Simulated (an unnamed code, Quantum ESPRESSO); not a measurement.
# PrAl3 (Pm-3m): what goes wrong in a phonon run, part 2 of 2

Aim: a sound run on PrAl3 (Pm-3m), then inputs with one fault each.

Quantum ESPRESSO 7.5; DFT PBEsol, scalar-relativistic, plane waves, PseudoDojo norm-conserving, 4f in core pseudopotentials.

So far. Step 3 (Zone-centre response): The acoustic modes at Γ come out as far as 4.1 cm⁻¹ from zero, where they should vanish, a small numerical error.

### Step 5. Zone-centre response: a ground state far from converged

The response is run on the faulty ground state of the step before.

It starts from a fresh copy of the ground state of step 4.

The input, ph.in:

```
phonons
 &inputph
    prefix='x',
    outdir='./tmp',
    fildyn='b.dyn',
    tr2_ph=1.0d-18,
    alpha_mix(1)=0.4,
    nmix_ph=8,
    niter_ph=50,
 /
0.000000000 0.000000000 0.000000000
```

Command:

```console
OMP_NUM_THREADS=1 mpirun -n 4 ph.x -nk 4 -in ph.in > ph.out
```

Log:

```text
[banners, grids, parts of the stress and lines that vanish by symmetry left out]
[banner, memory and clock lines left out]
Program PHONON v.7.5

     ./tmp/x.save/

     IMPORTANT: XC functional enforced from input :
     Exchange-correlation= PBESOL
                           (   1   4  10   8   0   0   0)
     Any further DFT definition will be discarded
     Please, verify this is what you really want

     G-vector sticks info

     Reading collected, re-writing distributed wavefunctions in ./tmp/

     Number and degeneracy of irreps per q-point
       N         xq(1)         xq(2)         xq(3)   N irreps
       1   0.000000000   0.000000000   0.000000000       4
        3   3   3   3

     Calculation of q =    0.0000000   0.0000000   0.0000000

     phonons

     bravais-lattice index     =            1
     lattice parameter (alat)  =       8.1981  a.u.
     unit-cell volume          =     550.9843 (a.u.)^3
     number of atoms/cell      =            4
     number of atomic types    =            2
     kinetic-energy cut-off    =      44.0000  Ry
     charge density cut-off    =     176.0000  Ry
     convergence threshold     =      1.0E-18
     beta                      =       0.4000
     number of iterations used =            8
     Exchange-correlation= PBESOL
                           (   1   4  10   8   0   0   0)

     celldm(1)=    8.19810  celldm(2)=    0.00000  celldm(3)=    0.00000
     celldm(4)=    0.00000  celldm(5)=    0.00000  celldm(6)=    0.00000

     crystal axes: (cart. coord. in units of alat)
               a(1) = (  1.0000  0.0000  0.0000 )
               a(2) = (  0.0000  1.0000  0.0000 )
               a(3) = (  0.0000  0.0000  1.0000 )

     reciprocal axes: (cart. coord. in units 2 pi/alat)
               b(1) = (  1.0000  0.0000  0.0000 )
               b(2) = (  0.0000  1.0000  0.0000 )
               b(3) = (  0.0000  0.0000  1.0000 )

     Atoms inside the unit cell:

     Cartesian axes

     site n.  atom      mass           positions (alat units)
        1  Pr    140.9077   tau(    1) = (    0.00000    0.00000    0.00000  )
        2  Al     26.9815   tau(    2) = (    0.00000    0.50000    0.50000  )
        3  Al     26.9815   tau(    3) = (    0.50000    0.00000    0.50000  )
        4  Al     26.9815   tau(    4) = (    0.50000    0.50000    0.00000  )

     Computing dynamical matrix for
                    q = (   0.0000000   0.0000000   0.0000000 )

     49 Sym.Ops. (with q -> -q+G )

     G cutoff =  299.6257  (  21823 G-vectors)     FFT grid: ( 36, 36, 36)

     number of k points=    35  Marzari-Vanderbilt smearing, width (Ry)=  0.0200
                       cart. coord. in units 2pi/alat
        k(    1) = (   0.0000000   0.0000000   0.0000000), wk =   0.0039062
        k(    2) = (   0.0000000   0.0000000   0.1250000), wk =   0.0234375
        k(    3) = (   0.0000000   0.0000000   0.2500000), wk =   0.0234375
        [... further k-points left out ...]

     PseudoPot. # 1 for Pr read from file:
     ./pseudo/Pr.upf
     Pseudo is Norm-conserving + core correction, Zval = 11.0
     Using radial grid of 1772 points,  7 beta functions with:
                l(1) =   0
                l(2) =   0
                l(3) =   1
                l(4) =   1
                l(5) =   2
                l(6) =   2
                l(7) =   3

     PseudoPot. # 2 for Al read from file:
     ./pseudo/Al.upf
     Pseudo is Norm-conserving + core correction, Zval =  3.0
     Using radial grid of 1876 points,  6 beta functions with:
                l(1) =   0
                l(2) =   0
                l(3) =   1
                l(4) =   1
                l(5) =   2
                l(6) =   2

     Mode symmetry, O_h (m-3m)  point group:

     Atomic displacements:
     There are    4 irreducible representations

     Representation     1      3 modes -  To be done

     Representation     2      3 modes -  To be done

     Representation     3      3 modes -  To be done

     Representation     4      3 modes -  To be done

     Alpha used in Ewald sum =   1.7000

     Representation #   1 modes #   1   2   3

     Self-consistent Calculation
      thresh= 1.000E-02 alpha_mix =  0.400 |ddv_scf|^2 =  7.614E-08
      thresh= 2.759E-05 alpha_mix =  0.400 |ddv_scf|^2 =  4.074E-10
      thresh= 2.018E-06 alpha_mix =  0.400 |ddv_scf|^2 =  1.113E-10
      thresh= 1.055E-06 alpha_mix =  0.400 |ddv_scf|^2 =  4.730E-12
      thresh= 2.175E-07 alpha_mix =  0.400 |ddv_scf|^2 =  3.584E-14
      thresh= 1.893E-08 alpha_mix =  0.400 |ddv_scf|^2 =  1.975E-15
      thresh= 4.444E-09 alpha_mix =  0.400 |ddv_scf|^2 =  1.365E-16
      thresh= 1.168E-09 alpha_mix =  0.400 |ddv_scf|^2 =  1.736E-18
      thresh= 1.318E-10 alpha_mix =  0.400 |ddv_scf|^2 =  3.257E-20

     End of self-consistent calculation

     Convergence has been achieved

     Representation #   2 modes #   4   5   6

     Self-consistent Calculation
      thresh= 1.000E-02 alpha_mix =  0.400 |ddv_scf|^2 =  1.618E-08
      thresh= 1.272E-05 alpha_mix =  0.400 |ddv_scf|^2 =  3.350E-10
      thresh= 1.830E-06 alpha_mix =  0.400 |ddv_scf|^2 =  9.326E-11
      thresh= 9.657E-07 alpha_mix =  0.400 |ddv_scf|^2 =  3.855E-12
      thresh= 1.964E-07 alpha_mix =  0.400 |ddv_scf|^2 =  2.265E-14
[...]
End of self-consistent calculation

     Convergence has been achieved

     Representation #   3 modes #   7   8   9

     Self-consistent Calculation
[...]
End of self-consistent calculation

     Convergence has been achieved

     Representation #   4 modes #  10  11  12

     Self-consistent Calculation
[...]
thresh= 4.082E-06 alpha_mix =  0.400 |ddv_scf|^2 =  3.944E-10
      thresh= 1.986E-06 alpha_mix =  0.400 |ddv_scf|^2 =  2.030E-11
      thresh= 4.505E-07 alpha_mix =  0.400 |ddv_scf|^2 =  2.938E-13
      thresh= 5.420E-08 alpha_mix =  0.400 |ddv_scf|^2 =  9.136E-15
      thresh= 9.558E-09 alpha_mix =  0.400 |ddv_scf|^2 =  2.125E-16
      thresh= 1.458E-09 alpha_mix =  0.400 |ddv_scf|^2 =  1.402E-17
      thresh= 3.744E-10 alpha_mix =  0.400 |ddv_scf|^2 =  2.007E-20

     End of self-consistent calculation

     Convergence has been achieved

     Number of q in the star =    1
     List of q in the star:
          1   0.000000000   0.000000000   0.000000000

     Diagonalizing the dynamical matrix

     q = (    0.000000000   0.000000000   0.000000000 )

 **************************************************************************
     freq (    1) =      -2.877407 [THz] =     -95.979964 [cm-1]
     freq (    2) =      -2.877407 [THz] =     -95.979964 [cm-1]
     freq (    3) =      -2.877407 [THz] =     -95.979964 [cm-1]
     freq (    4) =       4.221066 [THz] =     140.799610 [cm-1]
     freq (    5) =       4.221066 [THz] =     140.799610 [cm-1]
     freq (    6) =       4.221066 [THz] =     140.799610 [cm-1]
     freq (    7) =       7.149471 [THz] =     238.480696 [cm-1]
     freq (    8) =       7.149471 [THz] =     238.480696 [cm-1]
     freq (    9) =       7.149471 [THz] =     238.480696 [cm-1]
     freq (   10) =       7.991459 [THz] =     266.566388 [cm-1]
     freq (   11) =       7.991459 [THz] =     266.566388 [cm-1]
     freq (   12) =       7.991459 [THz] =     266.566388 [cm-1]
 **************************************************************************

     Mode symmetry, O_h (m-3m)  point group:

     freq (   1-   3) =        -96.0  [cm-1]   --> T_1u G_15  G_4- I
     freq (   4-   6) =        140.8  [cm-1]   --> T_1u G_15  G_4- I
     freq (   7-   9) =        238.5  [cm-1]   --> T_2u G_25  G_5-
     freq (  10-  12) =        266.6  [cm-1]   --> T_1u G_15  G_4- I
```

Hardware: 4 MPI ranks of Arm Neoverse V2, shared host.

The run ended normally, but on settings that are not sound.

The fault: a ground state far from converged; the modes run from -96 to 267 cm⁻¹, where the sound run has -4 to 269 cm⁻¹.

Errors of the wavefunctions pass into the response; the ground state has to be converged as tightly as in the sound run.

### Step 6. Outcome

```json
{
 "A ground state far from converged (pw.x)": "ran to the end; the pressure is -1.103 GPa against -0.007000 GPa in the sound run",
 "A ground state far from converged (ph.x)": "ran to the end; the modes run from -96 to 267 cm⁻¹, where the sound run has -4 to 269 cm⁻¹"
}
```

**Reading.** It runs on without an error for a ground state far from converged; there the results, not the exit status, have to be read.

[Host names and launcher messages were left out of these logs when they were recorded.]

[Logs are printed without paths, hosts, clocks, repeated set-up lines and the standing remarks that a program may print on its own settings, such as how far it seeks lower states.]

[Hosts, paths, dates, database ids (printed as entryN), source tags and the programs' standing remarks are cut or masked in the printed files.]
